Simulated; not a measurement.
## Fermi-contact shifts in CaCoSi2O6 (Pyroxene-ideal)

How far does Co shift the 29Si, 17O and 43Ca resonances of CaCoSi2O6 (Pyroxene-ideal) at 298 K?

Main program and level: unnamed code; DFT, PBEsol+U, plane-wave PAW, default files (PAW set soft_2), collinear spin, scalar-relativistic.

## Step 1: The structure

It takes space group C2/c (No. 15, monoclinic). Conventional cell: a = 9.785 Å, b = 9.100 Å, c = 5.254 Å, α = 90.00°, β = 108.50°, γ = 90.00°. Nearest to Co lie 6 O at 2.04 to 2.15 Å. Nearest to Ca lie 8 O at 2.29 to 2.92 Å. Nearest to Si lie 4 O at 1.60 to 1.68 Å. Nearest to O lie 2 Si at 1.67 to 1.68 Å and 2 Ca at 2.54 to 2.92 Å. Nearest to O lie 1 Si at 1.60 Å and 1 Co at 2.08 Å and 1 Ca at 2.29 Å. Nearest to O lie 1 Si at 1.61 Å and 2 Co at 2.04 to 2.15 Å and 1 Ca at 2.32 Å. Farther neighbours and most contacts between anions are not listed.

The cell is an idealised model from the Crystallography Open Database; it need not be the form that is stable at ambient conditions. The atoms were relaxed beforehand at this level of theory at fixed cell, with all moments parallel.

## Step 2: All moments parallel

With all Co moments parallel, the spin density at each nucleus is that of the fully magnetised paramagnet. A Hubbard U holds the open shell closer to the ion than the plain functional does, which changes how much spin reaches the ligands.

Input file input.yaml:

```yaml
crystal:
  lattice:
    - [4.8925, -4.55, 0.0]
    - [4.8925, 4.55, 0.0]
    - [-1.6671186648, 0.0, 4.9824924845]
  atoms:
    - { symbol: Co, position: [0.9063808298, 0.0936191702, 0.25], spin: 3.0 }
    - { symbol: Co, position: [0.0936191702, 0.9063808298, 0.75], spin: 3.0 }
    - { symbol: Ca, position: [0.2900905855, 0.7099094145, 0.25] }
    - { symbol: Ca, position: [0.7099094145, 0.2900905855, 0.75] }
    - { symbol: Si, position: [0.3805504487, 0.1971600731, 0.2343593641] }
    - { symbol: Si, position: [0.8028399269, 0.6194495513, 0.2656406359] }
    - { symbol: Si, position: [0.6194495513, 0.8028399269, 0.7656406359] }
    - { symbol: Si, position: [0.1971600731, 0.3805504487, 0.7343593641] }
    - { symbol: O, position: [0.364852725, 0.34450832, 0.0142886916] }
    - { symbol: O, position: [0.65549168, 0.635147275, 0.4857113084] }
    - { symbol: O, position: [0.635147275, 0.65549168, 0.9857113084] }
    - { symbol: O, position: [0.34450832, 0.364852725, 0.5142886916] }
    - { symbol: O, position: [0.6100627547, 0.1091843777, 0.3148679221] }
    - { symbol: O, position: [0.8908156223, 0.3899372453, 0.1851320779] }
    - { symbol: O, position: [0.3899372453, 0.8908156223, 0.6851320779] }
    - { symbol: O, position: [0.1091843777, 0.6100627547, 0.8148679221] }
    - { symbol: O, position: [0.2017981713, 0.029063229, 0.1480261068] }
    - { symbol: O, position: [0.970936771, 0.7982018287, 0.3519738932] }
    - { symbol: O, position: [0.7982018287, 0.970936771, 0.8519738932] }
    - { symbol: O, position: [0.029063229, 0.2017981713, 0.6480261068] }
magnetization:
  spin_polarized: true
kpoints:
  mp_grid: { grid: [4, 4, 5] }
scf:
  lower_state_search: "off"
  occupations: { method: fermi_dirac, width: 0.02 }
hamiltonian:
  xc: pbesol
  hubbard: [{ species: Co, l: d, u_eff: 3.3 }]
output:
  efg:
    contact_densities: true
    quadrupole_moments_barn: { Co: 0.42, Ca: -0.0408, O: -0.02558 }
  forces: false
  write_density: true
  write_potential: true
  elf: true
  volumetric_format: npy
```

Command:

```
dft run input.yaml --threads 4 --pin off --max-ram 8192MiB --backend cpu --events-out ev --progress --plain --runs-dir out
```

Numbers of over 12 decimals in the logs are rounded to 6 here.

Log:

```text
[a pick of lines, long numbers rounded; other set-up, energy and force rows are left out]
Functional definition: PBEsol
Crystal: 20 atoms, lattice volume = 221.829 Å³
Basis set: ecut = 420 eV, 4371 PW (Γ)
Symmetry: 4 space group operations
Magnetic group: BNS 15.85 (UNI 92), of the structure as read, at distance tolerance 6.1e-5 Å
k-points: 27 of 80
Functional: x = pbesol(κ = 0.804, μ = 0.123457), c = pbesol(β = 0.046)
SCF iter   1: F=—  HF=-23026.872867 eV  |F-HF|=—  |Δ(HF+E_count)|=         —  Δρ=2.59e-1 (↑6.49e-2 ↓2.59e-1)  dr2=2.29e2  dr2_m=2.20e1  M=2.630 μB ∫|m|=2.681 μB  β_m=0.30  ethr=3.10e-3  ⟨swp⟩=9.1  Hψ=25843  notcnv=0  defer=164
preconditioner: auto → Kerker (q_TF=auto, 2.533 Å⁻¹)  [metal: Δε(μ)=0.006 eV  Ē_g=14.535 eV  σ=0.020 eV  W_gap=0.07  n_scr=62 (ndim 8)  ℏωp=27.5 eV  f_vac=0.000  D(μ)=13.00/eV (n_scr^D=128)]
SCF iter   2: F=—  HF=-23011.574348 eV  |F-HF|=—  |Δ(HF+E_count)|=    1.53e1  Δρ=6.11e-2 (↑5.67e-2 ↓6.11e-2)  dr2=2.19e1  dr2_m=3.22e-1  M=6.000 μB ∫|m|=6.104 μB  β_m=0.30  ethr=3.10e-3  ⟨swp⟩=3.7  Hψ=11741  notcnv=0  defer=705
SCF iter   3: F=—  HF=-23008.319641 eV  |F-HF|=—  |Δ(HF+E_count)|=    3.25e0  Δρ=4.43e-2 (↑3.04e-2 ↓4.43e-2)  dr2=1.09e1  dr2_m=5.86e-1  M=6.000 μB ∫|m|=6.061 μB  β_m=0.30  ethr=3.10e-3  ⟨swp⟩=2.5  Hψ=10125  notcnv=0  defer=890
SCF iter   4: F=—  HF=-23007.979466 eV  |F-HF|=—  |Δ(HF+E_count)|=   3.40e-1  Δρ=3.27e-2 (↑2.06e-2 ↓3.27e-2)  dr2=6.89e0  dr2_m=3.33e-1  M=6.000 μB ∫|m|=6.058 μB  β_m=0.65  ethr=3.10e-3  ⟨swp⟩=2.2  Hψ=7276  notcnv=0  defer=890
SCF iter   5: F=—  HF=-23007.933499 eV  |F-HF|=—  |Δ(HF+E_count)|=   4.60e-2  Δρ=1.97e-2 (↑1.27e-2 ↓1.97e-2)  dr2=1.88e0  dr2_m=5.10e-2  M=6.000 μB ∫|m|=6.085 μB  β_m=0.60  ethr=3.10e-3  ⟨swp⟩=4.0  Hψ=10930  notcnv=0  defer=879
SCF iter   6: F=—  HF=-23007.539868 eV  |F-HF|=—  |Δ(HF+E_count)|=   3.94e-1  Δρ=8.62e-3 (↑4.56e-3 ↓8.62e-3)  dr2=3.97e-1  dr2_m=3.82e-2  M=6.000 μB ∫|m|=6.074 μB  β_m=0.80  ethr=1.33e-3  ⟨swp⟩=2.9  Hψ=9086  notcnv=0  defer=882
SCF iter   7: F=—  HF=-23007.509388 eV  |F-HF|=—  |Δ(HF+E_count)|=   3.05e-2  Δρ=3.16e-3 (↑2.82e-3 ↓3.16e-3)  dr2=1.42e-1  dr2_m=3.07e-3  M=6.000 μB ∫|m|=6.067 μB  β_m=0.77  ethr=2.79e-4  ⟨swp⟩=2.9  Hψ=7162  notcnv=0  defer=876
SCF iter   8: F=—  HF=-23007.491493 eV  |F-HF|=—  |Δ(HF+E_count)|=   1.79e-2  Δρ=2.82e-3 (↑1.30e-3 ↓2.82e-3)  dr2=4.36e-2  dr2_m=2.03e-3  M=6.000 μB ∫|m|=6.063 μB  β_m=0.89  ethr=1.00e-4  ⟨swp⟩=3.6  Hψ=7838  notcnv=0  defer=876
SCF iter   9: F=—  HF=-23007.490892 eV  |F-HF|=—  |Δ(HF+E_count)|=   6.00e-4  Δρ=1.42e-3 (↑7.82e-4 ↓1.42e-3)  dr2=9.32e-3  dr2_m=7.42e-4  M=6.000 μB ∫|m|=6.064 μB  β_m=0.87  ethr=3.07e-5  ⟨swp⟩=3.4  Hψ=7388  notcnv=0  defer=875
SCF iter  10: F=—  HF=-23007.492249 eV  |F-HF|=—  |Δ(HF+E_count)|=   1.36e-3  Δρ=9.84e-4 (↑3.82e-4 ↓9.84e-4)  dr2=2.56e-3  dr2_m=3.50e-4  M=6.000 μB ∫|m|=6.064 μB  β_m=0.93  ethr=6.57e-6  ⟨swp⟩=2.1  Hψ=7907  notcnv=0  defer=873
[...]
SCF iter  17: F=—  HF=-23007.502057 eV  |F-HF|=—  |Δ(HF+E_count)|=   7.63e-4  Δρ=1.29e-4 (↑3.24e-5 ↓1.29e-4)  dr2=2.45e-5  dr2_m=7.73e-6  M=6.000 μB ∫|m|=6.064 μB  β_m=1.00  ethr=7.26e-8  ⟨swp⟩=2.5  Hψ=8209  notcnv=0  defer=869
SCF iter  18: F=—  HF=-23007.502647 eV  |F-HF|=—  |Δ(HF+E_count)|=   5.89e-4  Δρ=1.48e-4 (↑5.48e-5 ↓1.48e-4)  dr2=3.77e-5  dr2_m=9.46e-6  M=6.000 μB ∫|m|=6.064 μB  β_m=1.00  ethr=1.73e-8  ⟨swp⟩=3.1  Hψ=12093  notcnv=0  defer=869
SCF iter  19: F=—  HF=-23007.502679 eV  |F-HF|=—  |Δ(HF+E_count)|=   3.24e-5  Δρ=1.13e-4 (↑1.86e-5 ↓1.13e-4)  dr2=1.27e-5  dr2_m=6.55e-6  M=6.000 μB ∫|m|=6.064 μB  β_m=0.86  ethr=1.73e-8  ⟨swp⟩=2.0  Hψ=8105  notcnv=0  defer=869
SCF iter  20: F=—  HF=-23007.502721 eV  |F-HF|=—  |Δ(HF+E_count)|=   4.19e-5  Δρ=5.24e-5 (↑2.17e-5 ↓5.24e-5)  dr2=5.98e-6  dr2_m=1.10e-6  M=6.000 μB ∫|m|=6.064 μB  β_m=0.83  ethr=8.96e-9  ⟨swp⟩=2.5  Hψ=8098  notcnv=0  defer=869
SCF iter  21: F=—  HF=-23007.502729 eV  |F-HF|=—  |Δ(HF+E_count)|=   7.86e-6  Δρ=3.04e-5 (↑1.67e-5 ↓3.04e-5)  dr2=3.16e-6  dr2_m=2.48e-7  M=6.000 μB ∫|m|=6.064 μB  β_m=0.91  ethr=4.21e-9  ⟨swp⟩=2.0  Hψ=8003  notcnv=0  defer=869
SCF iter  22: F=—  HF=-23007.502731 eV  |F-HF|=—  |Δ(HF+E_count)|=   2.25e-6  Δρ=1.39e-5 (↑4.62e-6 ↓1.39e-5)  dr2=3.32e-7  dr2_m=8.74e-8  M=6.000 μB ∫|m|=6.064 μB  β_m=0.96  ethr=2.23e-9  ⟨swp⟩=2.0  Hψ=8039  notcnv=0  defer=869
SCF iter  23: F=—  HF=-23007.502732 eV  |F-HF|=—  |Δ(HF+E_count)|=   9.28e-7  Δρ=5.82e-6 (↑3.34e-6 ↓5.82e-6)  dr2=1.07e-7  dr2_m=1.02e-8  M=6.000 μB ∫|m|=6.064 μB  β_m=0.98  ethr=2.34e-10  ⟨swp⟩=2.0  Hψ=8053  notcnv=0  defer=869
iter 24 met the thresholds in force, and the SCF goes on: an eigenvalue changes by 0.09 meV, over its tolerance of 0.07 meV (output.eigenvalues, Limitations)
SCF iter  24: F=-23007.502732 eV  HF=-23007.502732 eV  |F-HF|=5.11e-8  |Δ(HF+E_count)|=   1.59e-7  Δρ=4.20e-6 (↑3.40e-6 ↓4.20e-6)  dr2=7.38e-8  dr2_m=3.03e-9  M=6.000 μB ∫|m|=6.064 μB  β_m=0.91  ethr=7.04e-11  ⟨swp⟩=13.8  Hψ=26338  notcnv=0
SCF iter  25: F=-23007.502732 eV  HF=-23007.502732 eV  |F-HF|=1.58e-9  |Δ(HF+E_count)|=   4.04e-8  Δρ=1.71e-6 (↑9.59e-7 ↓1.71e-6)  dr2=6.13e-9  dr2_m=1.00e-9  M=6.000 μB ∫|m|=6.064 μB  ethr=5.20e-11  ⟨swp⟩=1.0  Hψ=13277  notcnv=0
SCF 1 converged in 25 iterations: F = -23007.502732 eV  dr2 = 6.13e-9
[...]
atom   2  Co V_zz =   +12.896256   η = 0.2698   by run symmetry: allowed   C_q = +130.9686 MHz
            electrostatic potential = -3383.064016 V   contact ρ = 114421.587662 e/Å³   contact ρ_s (e/Å³): all electrons -3.098780, valence +4.014666
  atom   3  Ca V_zz =    +4.877525   η = 0.7703   by run symmetry: allowed   C_q = -4.8119 MHz
            electrostatic potential = -2216.152673 V   contact ρ = 41137.722402 e/Å³   contact ρ_s (e/Å³): all electrons -0.011687, valence -0.012642
  atom   4  Ca V_zz =    +4.877525   η = 0.7703   by run symmetry: allowed   C_q = -4.8119 MHz
            electrostatic potential = -2216.152673 V   contact ρ = 41137.722402 e/Å³   contact ρ_s (e/Å³): all electrons -0.011687, valence -0.012642
  atom   5  Si V_zz =    -3.909606   η = 0.6671   by run symmetry: allowed
            electrostatic potential = -1359.097683 V   contact ρ = 12753.509543 e/Å³   contact ρ_s (e/Å³): all electrons +0.207624, valence +0.209512
  atom   6  Si V_zz =    -3.909606   η = 0.6671   by run symmetry: allowed
            electrostatic potential = -1359.097683 V   contact ρ = 12753.509543 e/Å³   contact ρ_s (e/Å³): all electrons +0.207624, valence +0.209512
  atom   7  Si V_zz =    -3.909606   η = 0.6671   by run symmetry: allowed
            electrostatic potential = -1359.097683 V   contact ρ = 12753.509543 e/Å³   contact ρ_s (e/Å³): all electrons +0.207624, valence +0.209512
  atom   8  Si V_zz =    -3.909606   η = 0.6671   by run symmetry: allowed
            electrostatic potential = -1359.097683 V   contact ρ = 12753.509543 e/Å³   contact ρ_s (e/Å³): all electrons +0.207624, valence +0.209512
  atom   9  O  V_zz =    +7.834961   η = 0.1221   by run symmetry: allowed   C_q = -4.8461 MHz
            electrostatic potential = -622.028266 V   contact ρ = 2140.806740 e/Å³   contact ρ_s (e/Å³): all electrons +0.026861, valence +0.031562
  atom  10  O  V_zz =    +7.834961   η = 0.1221   by run symmetry: allowed   C_q = -4.8461 MHz
            electrostatic potential = -622.028266 V   contact ρ = 2140.806740 e/Å³   contact ρ_s (e/Å³): all electrons +0.026861, valence +0.031562
  atom  11  O  V_zz =    +7.834961   η = 0.1221   by run symmetry: allowed   C_q = -4.8461 MHz
            electrostatic potential = -622.028266 V   contact ρ = 2140.806740 e/Å³   contact ρ_s (e/Å³): all electrons +0.026861, valence +0.031562
  atom  12  O  V_zz =    +7.834961   η = 0.1221   by run symmetry: allowed   C_q = -4.8461 MHz
            electrostatic potential = -622.028266 V   contact ρ = 2140.806740 e/Å³   contact ρ_s (e/Å³): all electrons +0.026861, valence +0.031562
  atom  13  O  V_zz =    +5.734502   η = 0.0418   by run symmetry: allowed   C_q = -3.5469 MHz
            electrostatic potential = -623.412957 V   contact ρ = 2142.181518 e/Å³   contact ρ_s (e/Å³): all electrons +0.583406, valence +0.634242
  atom  14  O  V_zz =    +5.734502   η = 0.0418   by run symmetry: allowed   C_q = -3.5469 MHz
            electrostatic potential = -623.412957 V   contact ρ = 2142.181518 e/Å³   contact ρ_s (e/Å³): all electrons +0.583406, valence +0.634242
  atom  15  O  V_zz =    +5.734502   η = 0.0418   by run symmetry: allowed   C_q = -3.5469 MHz
            electrostatic potential = -623.412957 V   contact ρ = 2142.181518 e/Å³   contact ρ_s (e/Å³): all electrons +0.583406, valence +0.634242
  atom  16  O  V_zz =    +5.734502   η = 0.0418   by run symmetry: allowed   C_q = -3.5469 MHz
            electrostatic potential = -623.412957 V   contact ρ = 2142.181518 e/Å³   contact ρ_s (e/Å³): all electrons +0.583406, valence +0.634242
  atom  17  O  V_zz =    +4.728463   η = 0.5601   by run symmetry: allowed   C_q = -2.9247 MHz
            electrostatic potential = -622.962393 V   contact ρ = 2141.892464 e/Å³   contact ρ_s (e/Å³): all electrons +0.897401, valence +0.985831
  atom  18  O  V_zz =    +4.728463   η = 0.5601   by run symmetry: allowed   C_q = -2.9247 MHz
            electrostatic potential = -622.962393 V   contact ρ = 2141.892464 e/Å³   contact ρ_s (e/Å³): all electrons +0.897401, valence +0.985831
  atom  19  O  V_zz =    +4.728463   η = 0.5601   by run symmetry: allowed   C_q = -2.9247 MHz
            electrostatic potential = -622.962393 V   contact ρ = 2141.892464 e/Å³   contact ρ_s (e/Å³): all electrons +0.897401, valence +0.985831
  atom  20  O  V_zz =    +4.728463   η = 0.5601   by run symmetry: allowed   C_q = -2.9247 MHz
            electrostatic potential = -622.962393 V   contact ρ = 2141.892464 e/Å³   contact ρ_s (e/Å³): all electrons +0.897401, valence +0.985831
--- Band table (eV; the first three rows and the last of 54) ---
  k-point 0 ↑: bands = ["-87.4987", "-87.4982", "-51.4845", "-51.4833", "-50.6463", "-50.6434", "-50.6026", "-50.5939", "-30.6549", "-30.6534", "-12.8400", "-12.7091", "-12.2918", "-12.1576", "-12.1183", "-12.0298", "-12.0130", "-11.8231", "-11.1290", "-11.1027", "-10.4610", "-10.4384", "-10.2983", "-10.1082", "-9.8298", "-9.7802", "-9.4561", "-9.3936", "-1.7141", "-1.6646", "0.2759", "1.0720", "1.2521", "1.4977", "1 [...]
  k-point 1 ↑: bands = ["-87.4986", "-87.4982", "-51.4844", "-51.4834", "-50.6461", "-50.6437", "-50.6017", "-50.5946", "-30.6547", "-30.6535", "-12.8052", "-12.6047", "-12.3264", "-12.1349", "-12.1176", "-12.0252", "-12.0203", "-11.7993", "-11.3189", "-11.2915", "-10.4459", "-10.3095", "-10.2745", "-10.0935", "-9.7885", "-9.7702", "-9.4798", "-9.4263", "-1.4658", "-1.3946", "0.3099", "0.7548", "1.0908", "1.4961", "1 [...]
  k-point 2 ↑: bands = ["-87.4985", "-87.4983", "-51.4841", "-51.4837", "-50.6455", "-50.6446", "-50.5994", "-50.5967", "-30.6543", "-30.6539", "-12.6673", "-12.4675", "-12.3838", "-12.2060", "-12.0412", "-12.0331", "-11.9524", "-11.7148", "-11.6846", "-11.5473", "-10.3755", "-10.3296", "-10.1308", "-10.0836", "-9.7965", "-9.7938", "-9.4599", "-9.4459", "-0.8318", "-0.7076", "-0.0965", "0.1185", "1.1179", "1.4072", " [...]
  k-point 26 ↓: bands = ["-84.2686", "-84.2684", "-47.9827", "-47.9822", "-47.6422", "-47.6413", "-47.6222", "-47.6191", "-30.6548", "-30.6546", "-12.7165", "-12.5168", "-12.5166", "-12.2168", "-12.0963", "-12.0791", "-11.6451", "-11.5410", "-11.5002", "-11.3548", "-10.3000", "-10.2467", "-10.2048", "-10.1970", "-9.7213", "-9.5860", "-9.4561", "-9.3878", "-0.7636", "-0.6601", "0.0874", "0.2773", "1.6247", "1.9075", " [...]
Occupation matrices written to <dir>
[key lines of the parts left out:]
SCF converged after 25 iterations
Magnetization: 6.0000 μB (74.0000 up, 68.0000 down)
Free energy (F): -23007.502732 eV
Fermi energy:    9.252336 eV
```

Run time: 76 s. Hardware: 4 threads of Intel Xeon at 2.80GHz (Skylake/Cascade Lake), shared host; peak memory 1.6 GiB.

The cell holds 6.00 μB on 2 Co, so S = 1.50. The contact field is B = (2μ₀/3) μB ρ_s, 7.769 T for 1 e/Å³, and A_iso = γB/(2πS) sums over all ions. The valence part leaves out the polarisation of the shells that the files keep in the core (H has none; for Li and Na most or all inner electrons count as valence):

```csv
site,atom,atoms in cell,links to Co,field (T),valence part (T),A_iso (MHz)
Si,5,4,3 Co through links of 119 to 123° (2) and 146° (1),1.61,1.63,-9.10
O(1),9,4,no Co within 3.2 Å,0.209,0.245,-0.803
O(2),13,4,bonded to 1 Co at 2.08 Å,4.53,4.93,-17.4
O(3),17,4,bonded to 2 Co at 2.04 to 2.15 Å,6.97,7.66,-26.8
Ca,3,2,3 Co through links of 93° (4) and 103° (2),-0.0908,-0.0982,0.174
```

Spin density in the ab plane of the conventional cell at fractional z = 0.234, with atoms of Co and Ca and Si within 0.2 Å of it.

Ten even steps from '_' (0.0 e/Å³) to '@' (5.8 e/Å³), each cell a mean:
```
..__________________________________________________..
%%::______________________________________________..**
@@::______________________________________________..**
..__________________________________________________..
______________________________________________________
______________________________________________________
______________________________________________________
______________________________________________________
______________________________________________________
______________________________________________________
______________________________________________________
______________________________________________________
__________________________....________________________
________________________--@@++________________________
________________________--@@++________________________
__________________________....________________________
______________________________________________________
______________________________________________________
______________________________________________________
______________________________________________________
______________________________________________________
______________________________________________________
______________________________________________________
______________________________________________________
```
Columns run along a (9.8 Å), rows up along b (9.1 Å), edges of the conventional cell, whose origin can differ from the input's. Atoms in or near the plane, at fractional coordinates: Co at (0.00, 0.91), Co at (0.50, 0.41), Ca at (0.00, 0.29), Ca at (0.50, 0.79), Si at (0.21, 0.59), Si at (0.71, 0.09), Si at (0.29, 0.09), Si at (0.79, 0.59).

(Continued in part 2 of 2.)

[Logs are printed without paths, hosts, clocks, repeated set-up lines and the standing remarks that a program may print on its own settings, such as how far it seeks lower states.]

[Hosts, paths, dates, database ids (printed as entryN), source tags and the programs' standing remarks are cut or masked in the printed files.]
